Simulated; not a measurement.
# AlN: convergence and level of theory in optics

Settings are changed, step by step, from a base run on AlN. The cell comes from an older database entry, whose edges can differ from later determinations, mostly by under a per cent.

Calculated with an electronic-structure code; DFT, PBE, plane-wave PAW, default files, scalar-relativistic, independent-particle optical response without local fields.

Report form: the programs' logs are mostly left out.

The database entry behind the starting cell differs from later determinations by our own check (inner coordinate u about 0.002 short), so it need not match the best structure at ambient conditions.

In doubt: masses and optical values from hybrid runs of this build are listed as unsure, which bears on optical spectra.

## Step 1: The starting structure

Symmetry: P6_3mc, No. 186, hexagonal system. Conventional cell: a = 3.113 Å, b = 3.113 Å, c = 4.981 Å, α = 90.00°, β = 90.00°, γ = 120.00°. Nearest to Al lie 4 N at 1.89 Å. N has 4 Al at 1.89 Å nearest. Farther neighbours and most contacts between anions are not listed.

## Step 2: Spectrum

With the density converged, the vertical transitions are summed over the zone.

Contents of input.yaml:

```yaml
crystal:
  lattice:
    - [3.113, 0.0, 0.0]
    - [-1.5565, 2.695937082, 0.0]
    - [0.0, 0.0, 4.981]
  atoms:
    - { symbol: Al, position: [0.6666666667, 0.3333333333, 0.5] }
    - { symbol: Al, position: [0.3333333333, 0.6666666667, 0.0] }
    - { symbol: "N", position: [0.6666666667, 0.3333333333, 0.88] }
    - { symbol: "N", position: [0.3333333333, 0.6666666667, 0.38] }
kpoints:
  mp_grid: { grid: [8, 8, 5] }
scf:
  occupations: { method: fixed }
hamiltonian:
  xc: pbe
  pseudopotentials: { kind: paw }
output:
  optics:
    e_range: [0, 20]
    de: 0.05
    sigma: 0.1
    nscf_kmesh: { grid: [9, 9, 5] }
    bands: { spectra_wanted_up_to: 20 }
```

Launch:

```console
> dft run input.yaml --threads 4 --pin off --max-ram 8192MiB --backend cpu --events-out ev --progress --plain --runs-dir out
```

It took 11 s on 4 threads of Intel Xeon Platinum 8375C at 2.90GHz (Ice Lake), shared host; peak memory 0.81 GiB; 41 s of CPU time.

Numbers from this step:

| Item | Value |
| --- | --- |
| electronic dielectric constant ε∞, mean over x, y and z (by symmetry where fewer were run) | 4.651 |
| absorption onset, first axis (α over 10⁴ cm⁻¹, or the direct gap if that lies higher) | 4.380 eV |
| main peak of Im epsilon, first axis | 7.958 eV |
| least direct gap on the mesh | 4.213 eV |
| bands summed | 30 |
| spectra valid up to | 29.34 eV |
| program's estimate of the k-sum error in Im epsilon | 0.05 % |
| electrons in the f-sum | 12.31 |

The Im ε has structure finer than the step of the table below, so its rows give means over 0.5 eV, whole bins alone (the curve runs from 0 to 20 eV). Peaks (eV: height): E ∥ x or y 7.95: 10.0, 10.80: 7.47, 11.80: 6.01; E ∥ z 6.70: 10.2, 7.50: 10.1, 9.90: 7.65, 10.60: 6.34, 11.80: 7.90.

The Im ε by photon energy; means over each step:

| photon energy (eV) | E ∥ x or y | E ∥ z |
| --- | --- | --- |
| 3.5 | 0 | 0 |
| 4.0 | 4.1e-4 | 0.0239 |
| 4.5 | 0.326 | 0.537 |
| 5.0 | 0.800 | 0.895 |
| 5.5 | 1.04 | 1.14 |
| 6.0 | 2.07 | 3.27 |
| 6.5 | 4.50 | 8.67 |
| 7.0 | 6.73 | 9.27 |
| 7.5 | 8.52 | 9.07 |
| 8.0 | 9.20 | 5.14 |
| 8.5 | 6.40 | 3.62 |
| 9.0 | 5.77 | 4.03 |
| 9.5 | 4.04 | 6.34 |
| 10.0 | 4.55 | 6.41 |
| 10.5 | 5.29 | 5.43 |
| 11.0 | 5.89 | 4.17 |
| 11.5 | 4.85 | 4.99 |
| 12.0 | 5.52 | 6.37 |
| 12.5 | 5.41 | 4.84 |
| 13.0 | 4.69 | 4.25 |
| 13.5 | 3.52 | 2.98 |
| 14.0 | 2.95 | 2.48 |
| 14.5 | 2.43 | 2.30 |
| 15.0 | 1.74 | 1.97 |
| 15.5 | 1.38 | 1.49 |
| 16.0 | 1.19 | 1.19 |
| 16.5 | 1.03 | 0.992 |
| 17.0 | 0.945 | 0.931 |
| 17.5 | 0.612 | 0.650 |
| 18.0 | 0.460 | 0.438 |
| 18.5 | 0.440 | 0.397 |
| 19.0 | 0.411 | 0.432 |
| 19.5 | 0.370 | 0.423 |

## Step 3: Base functional on a coarse mesh, 7×7×4

A hybrid is affordable only on a coarse mesh and without interpolation, so the base functional is run as a yardstick in that way too.

input.yaml, the sections that differ from step 2:

```yaml
kpoints:
  mp_grid: { grid: [5, 5, 3] }
scf:
  occupations: { method: fixed }
  n_extra_bands: 16
output:
  optics:
    e_range: [0, 12]
    de: 0.05
    sigma: 0.2
    nscf_kmesh: { grid: [7, 7, 4] }
    kdotp_interpolation: "off"
    bands: scf
# crystal, hamiltonian: as in step 2
```

It took 0.99 s on 4 threads; peak memory 0.53 GiB.

Read-outs, printed or worked out from the files:

```
electronic dielectric constant ε∞, mean over x, y and z (by symmetry where fewer were run) : 4.598
least direct gap on the mesh                                                               : 4.211 eV
bands summed                                                                               : 24
spectra valid up to                                                                        : 20.66 eV
electrons in the f-sum                                                                     : 11.43
```

The sum runs over mesh points 0.33 Å⁻¹ apart with no interpolation, so peaks are partly noise of the mesh and static values carry its error.

The runs together, line E ∥ x or y. Table of Im ε, E ∥ x or y by photon energy; read off at these points:

| photon energy (eV) | base run | base functional on a coarse mesh, 7×7×4 |
| --- | --- | --- |
| 3.0 | 0 | 0 |
| 4.0 | 0 | 0.0216 |
| 5.0 | 0.806 | 0.0134 |
| 6.0 | 1.99 | 2.77 |
| 7.0 | 6.62 | 6.67 |
| 8.0 | 9.92 | 9.51 |
| 9.0 | 5.82 | 3.26 |
| 10.0 | 4.81 | 3.93 |
| 10.7 | 6.74 | 8.82 |
| 10.8 | 7.47 | 8.24 |
| 11.0 | 5.87 | 5.14 |
| 11.8 | 6.01 | 6.73 |
| 12.0 | 5.28 | 5.24 |
| 13.0 | 5.00 | - |
| 14.0 | 2.94 | - |
| 15.0 | 1.72 | - |
| 16.0 | 1.19 | - |
| 17.0 | 1.03 | - |
| 18.0 | 0.454 | - |
| 19.0 | 0.410 | - |
| 20.0 | 0.316 | - |

ε∞ goes from 4.65 to 4.60 and the least direct gap stays at 4.21 eV, in 9.2 % of the base run's time. The lines are 0.2 eV wide here and 0.1 eV there, which moves peaks by itself. This run lacks the estimate for the higher bands; the summed bands alone gave 4.61 in the other.

## Step 4: Hybrid HSE06

A hybrid functional mixes in exact exchange, which opens the gap towards quasiparticle values at a higher cost.

This step: DFT, HSE06, plane-wave PAW, default files, scalar-relativistic, independent-particle optical response without local fields.

input.yaml: that of step 3 with these lines changed.

```diff
@@ -16,3 +16,3 @@
 hamiltonian:
-  xc: pbe
+  xc: hse06
   pseudopotentials: { kind: paw }
@@ -24,3 +24,2 @@
     nscf_kmesh: { grid: [7, 7, 4] }
-    kdotp_interpolation: "off"
     bands: scf
```

Elapsed: 91 s, on 4 threads; peak memory 0.91 GiB.

Read-outs, printed or worked out from the files:

| Property | Result |
| --- | --- |
| electronic dielectric constant ε∞, mean over x, y and z (by symmetry where fewer were run) | 3.855 |
| least direct gap on the mesh | 5.581 eV |
| spectra valid up to | 17.12 eV |
| electrons in the f-sum | 12.83 |

The sum runs over mesh points 0.33 Å⁻¹ apart with no interpolation, so peaks are partly noise of the mesh and static values carry its error.

The Im ε, E ∥ x or y has structure finer than the step of the table below, so its rows give means over 0.25 eV, whole bins alone (the curve runs from 0 to 12 eV). Peaks (eV: height): yardstick 6.900: 7.64, 7.450: 11.1, 7.900: 11.2, 8.600: 8.77, 9.350: 5.96, 10.700: 8.82, 11.800: 6.73; hybrid HSE06 6.900: 2.12, 8.350: 6.41, 8.950: 9.24, 9.450: 9.54, 10.250: 7.55, 11.000: 5.50, 11.900: 5.16.

The runs together, line E ∥ x or y. The Im ε, E ∥ x or y by photon energy; means over each step:

| photon energy (eV) | yardstick | hybrid HSE06 |
| --- | --- | --- |
| 3.75 | 2.6e-4 | 0 |
| 4.00 | 0.0465 | 0 |
| 4.25 | 0.592 | 0 |
| 4.50 | 0.687 | 0 |
| 4.75 | 0.0742 | 0 |
| 5.00 | 0.0389 | 0 |
| 5.25 | 0.970 | 0.00292 |
| 5.50 | 2.14 | 0.153 |
| 5.75 | 0.748 | 0.637 |
| 6.00 | 2.71 | 0.255 |
| 6.25 | 3.85 | 0.00931 |
| 6.50 | 3.26 | 0.109 |
| 6.75 | 6.23 | 1.31 |
| 7.00 | 6.65 | 1.47 |
| 7.25 | 7.46 | 0.737 |
| 7.50 | 10.5 | 2.70 |
| 7.75 | 9.92 | 2.98 |
| 8.00 | 8.97 | 3.01 |
| 8.25 | 3.87 | 5.41 |
| 8.50 | 7.27 | 5.48 |
| 8.75 | 7.30 | 6.32 |
| 9.00 | 3.70 | 8.80 |
| 9.25 | 5.01 | 8.27 |
| 9.50 | 5.28 | 8.61 |
| 9.75 | 3.37 | 3.92 |
| 10.00 | 4.01 | 4.94 |
| 10.25 | 5.36 | 7.26 |
| 10.50 | 6.57 | 4.66 |
| 10.75 | 8.30 | 3.34 |
| 11.00 | 5.21 | 5.26 |
| 11.25 | 2.75 | 4.24 |
| 11.50 | 4.50 | 2.83 |
| 11.75 | 6.53 | 4.21 |

Against “base functional on a coarse mesh, 7×7×4”: ε∞ goes from 4.60 to 3.86 and the least direct gap goes from 4.21 to 5.58 eV, at 92 times that run's time.

## Step 5: Functional LDA

Another local or semilocal functional on the same cell shows how much of the result is the choice of functional.

This step: DFT, LDA, plane-wave PAW, default files, scalar-relativistic, independent-particle optical response without local fields.

input.yaml: that of step 4 with these lines changed.

```diff
@@ -11,8 +11,7 @@
 kpoints:
-  mp_grid: { grid: [5, 5, 3] }
+  mp_grid: { grid: [8, 8, 5] }
 scf:
   occupations: { method: fixed }
-  n_extra_bands: 16
 hamiltonian:
-  xc: hse06
+  xc: lda
   pseudopotentials: { kind: paw }
@@ -20,6 +19,6 @@
   optics:
-    e_range: [0, 12]
+    e_range: [0, 20]
     de: 0.05
-    sigma: 0.2
-    nscf_kmesh: { grid: [7, 7, 4] }
-    bands: scf
+    sigma: 0.1
+    nscf_kmesh: { grid: [9, 9, 5] }
+    bands: { spectra_wanted_up_to: 20 }
```

The job ended after 11 s (4 threads; peak memory 0.82 GiB; 42 s of CPU time).

Read-outs, printed or worked out from the files:

```
electronic dielectric constant ε∞, mean over x, y and z (by symmetry where fewer were run) : 4.730
absorption onset, first axis (α over 10⁴ cm⁻¹, or the direct gap if that lies higher)      : 4.406 eV
main peak of Im epsilon, first axis                                                        : 7.831 eV
least direct gap on the mesh                                                               : 4.239 eV
bands summed                                                                               : 30
spectra valid up to                                                                        : 29.16 eV
electrons in the f-sum                                                                     : 12.25
```

The Im ε, E ∥ x or y has structure finer than the step of the table below, so its rows give means over 1 eV, whole bins alone (the curve runs from 0 to 20 eV). Peaks (eV: height): base run 8.0: 10.0, 10.8: 7.47, 11.8: 6.01; functional LDA 7.8: 10.5, 10.7: 7.53, 11.6: 6.12.

The runs together, line E ∥ x or y. Im ε, E ∥ x or y against photon energy; means over each step:

| photon energy (eV) | base run | functional LDA |
| --- | --- | --- |
| 3 | 0 | 0 |
| 4 | 0.0333 | 0.0255 |
| 5 | 0.777 | 0.771 |
| 6 | 2.27 | 2.62 |
| 7 | 6.69 | 7.25 |
| 8 | 8.57 | 8.57 |
| 9 | 5.43 | 5.34 |
| 10 | 4.37 | 4.71 |
| 11 | 5.48 | 5.56 |
| 12 | 5.56 | 5.76 |
| 13 | 4.57 | 4.23 |
| 14 | 2.94 | 2.79 |
| 15 | 1.79 | 1.64 |
| 16 | 1.20 | 1.14 |
| 17 | 0.890 | 0.815 |
| 18 | 0.476 | 0.455 |
| 19 | 0.411 | 0.396 |

ε∞ goes from 4.65 to 4.73, the least direct gap goes from 4.21 to 4.24 eV, the onset goes from 4.38 to 4.41 eV and the main peak goes from 7.96 to 7.83 eV, at about the same cost.

## Step 6: Functional r2SCAN

r2SCAN is a meta-GGA; through the kinetic-energy density it tends to open gaps somewhat over a GGA.

This step: DFT, r2SCAN, plane-wave PAW, default files, scalar-relativistic, independent-particle optical response without local fields.

input.yaml: that of step 5 with these lines changed.

```diff
@@ -15,3 +15,3 @@
 hamiltonian:
-  xc: lda
+  xc: r2scan
   pseudopotentials: { kind: paw }
```

It took 14 s on 4 threads; peak memory 0.94 GiB.

Read-outs, printed or worked out from the files:

| Item | Value |
| --- | --- |
| electronic dielectric constant ε∞, mean over x, y and z (by symmetry where fewer were run) | 4.195 |
| absorption onset, first axis (α over 10⁴ cm⁻¹, or the direct gap if that lies higher) | 5.035 eV |
| main peak of Im epsilon, first axis | 8.743 eV |
| least direct gap on the mesh | 4.859 eV |
| spectra valid up to | 30.80 eV |
| electrons in the f-sum | 13.00 |

The Im ε, E ∥ x or y has structure finer than the step of the table below, so its rows give means over 0.5 eV, whole bins alone (the curve runs from 0 to 20 eV). Peaks (eV: height): base run 7.95: 10.0, 10.80: 7.47, 11.80: 6.01; functional r2SCAN 8.75: 8.87, 11.70: 6.98, 12.65: 5.58.

The runs together, line E ∥ x or y. Table of Im ε, E ∥ x or y by photon energy; means over each step:

| photon energy (eV) | base run | functional r2SCAN |
| --- | --- | --- |
| 4.0 | 4.1e-4 | 0 |
| 4.5 | 0.326 | 0 |
| 5.0 | 0.800 | 0.127 |
| 5.5 | 1.04 | 0.610 |
| 6.0 | 2.07 | 0.852 |
| 6.5 | 4.50 | 1.24 |
| 7.0 | 6.73 | 3.16 |
| 7.5 | 8.52 | 5.26 |
| 8.0 | 9.20 | 6.99 |
| 8.5 | 6.40 | 8.01 |
| 9.0 | 5.77 | 7.38 |
| 9.5 | 4.04 | 5.40 |
| 10.0 | 4.55 | 4.69 |
| 10.5 | 5.29 | 3.54 |
| 11.0 | 5.89 | 4.44 |
| 11.5 | 4.85 | 5.72 |
| 12.0 | 5.52 | 4.86 |
| 12.5 | 5.41 | 4.94 |
| 13.0 | 4.69 | 5.11 |
| 13.5 | 3.52 | 4.80 |
| 14.0 | 2.95 | 4.35 |
| 14.5 | 2.43 | 3.32 |
| 15.0 | 1.74 | 2.90 |
| 15.5 | 1.38 | 2.38 |
| 16.0 | 1.19 | 1.70 |
| 16.5 | 1.03 | 1.36 |
| 17.0 | 0.945 | 1.17 |
| 17.5 | 0.612 | 1.03 |
| 18.0 | 0.460 | 0.937 |
| 18.5 | 0.440 | 0.680 |
| 19.0 | 0.411 | 0.476 |
| 19.5 | 0.370 | 0.441 |

ε∞ goes from 4.65 to 4.19, the least direct gap goes from 4.21 to 4.86 eV, the onset goes from 4.38 to 5.04 eV and the main peak goes from 7.96 to 8.74 eV, at 1.3 times the base run's time.

## Step 7: Static response with local fields, r2SCAN

Perturbation theory gives the static response with local fields and the functional's kernel, and it needs no empty bands.

This step: DFT, r2SCAN, plane-wave PAW, default files, scalar-relativistic, static field response by perturbation theory with local fields.

input.yaml: that of step 6 with these lines changed.

```diff
@@ -17,8 +17,2 @@
   pseudopotentials: { kind: paw }
-output:
-  optics:
-    e_range: [0, 20]
-    de: 0.05
-    sigma: 0.1
-    nscf_kmesh: { grid: [9, 9, 5] }
-    bands: { spectra_wanted_up_to: 20 }
+dielectric: {}
```

Wall time 17 s (4 threads); peak memory 1 GiB; 65 s of CPU time.

Numbers from this step:

```
electronic dielectric constant ε∞, mean over x, y and z (by symmetry where fewer were run) : 4.207
```

ε∞ with local fields:

```
4.15 0.00 0.00
0.00 4.15 0.00
0.00 0.00 4.32
```

Diagonal elements. Born, by row:

| atom | Z*xx (e) | Z*yy (e) | Z*zz (e) |
| --- | --- | --- | --- |
| Al1 | 2.529 | 2.529 | 2.677 |
| Al2 | 2.529 | 2.529 | 2.677 |
| N3 | -2.529 | -2.529 | -2.677 |
| N4 | -2.529 | -2.529 | -2.677 |

The principal values of the ε∞ with local fields are 4.15, 4.15 and 4.32.

## Step 8: Cost and result

Missteps, static runs and runs along another axis are left out of this table.

Times are for 4 threads of Intel Xeon Platinum 8375C at 2.90GHz (Ice Lake), shared host. Results by setting:

| no. | run | electronic dielectric constant ε∞, mean over x, y and z (by symmetry where fewer were run) | least direct gap on the mesh (eV) | time | memory (GiB) |
| --- | --- | --- | --- | --- | --- |
| 1 | spectrum | 4.651 | 4.213 | 11 s | 0.81 |
| 2 | base functional on a coarse mesh, 7×7×4 (k not converged) | 4.598 | 4.211 | 0.99 s | 0.53 |
| 3 | hybrid HSE06 (k not converged) | 3.855 | 5.581 | 91 s | 0.91 |
| 4 | functional LDA | 4.730 | 4.239 | 11 s | 0.82 |
| 5 | functional r2SCAN | 4.195 | 4.859 | 14 s | 0.94 |

## Step 9: Results

| Quantity | Value |
| --- | --- |
| electronic dielectric constant ε∞, mean over x, y and z (by symmetry where fewer were run) (independent particles) | 4.65 |
| absorption onset, first axis (α over 10⁴ cm⁻¹, or the direct gap if that lies higher) | 4.38 eV |
| main peak of Im epsilon, first axis | 7.96 eV |
| electronic dielectric constant ε∞, mean over x, y and z (by symmetry where fewer were run) (static response with local fields, r2SCAN) | 4.21 |

In words: ε∞ moves most in “hybrid HSE06, against base functional on a coarse mesh, 7×7×4” (-16 %), “functional r2SCAN” (-10 %) and “functional LDA” (+2 %). The absorption coefficient passes 10⁴ cm⁻¹ at 4.38 eV, in the ultraviolet, so the visible is passed. Across the runs of step 8 the electronic dielectric constant ε∞, mean over x, y and z (by symmetry where fewer were run) runs from 3.86 (hybrid HSE06 (k not converged)) to 4.73 (functional LDA), while the wall time spans a factor of 92. In the base spectrum excitons and phonon-assisted transitions are missing, and so are local fields; PBE gaps are as a rule too small, which pulls the onset down and ε∞ up. In the base run ε includes the program's bounded estimate of what the bands above those summed add.

[Logs are printed without paths, hosts, clocks, repeated set-up lines and the standing remarks that a program may print on its own settings, such as how far it seeks lower states.]

[Hosts, paths, dates, database ids (printed as entryN), source tags and the programs' standing remarks are cut or masked in the printed files.]
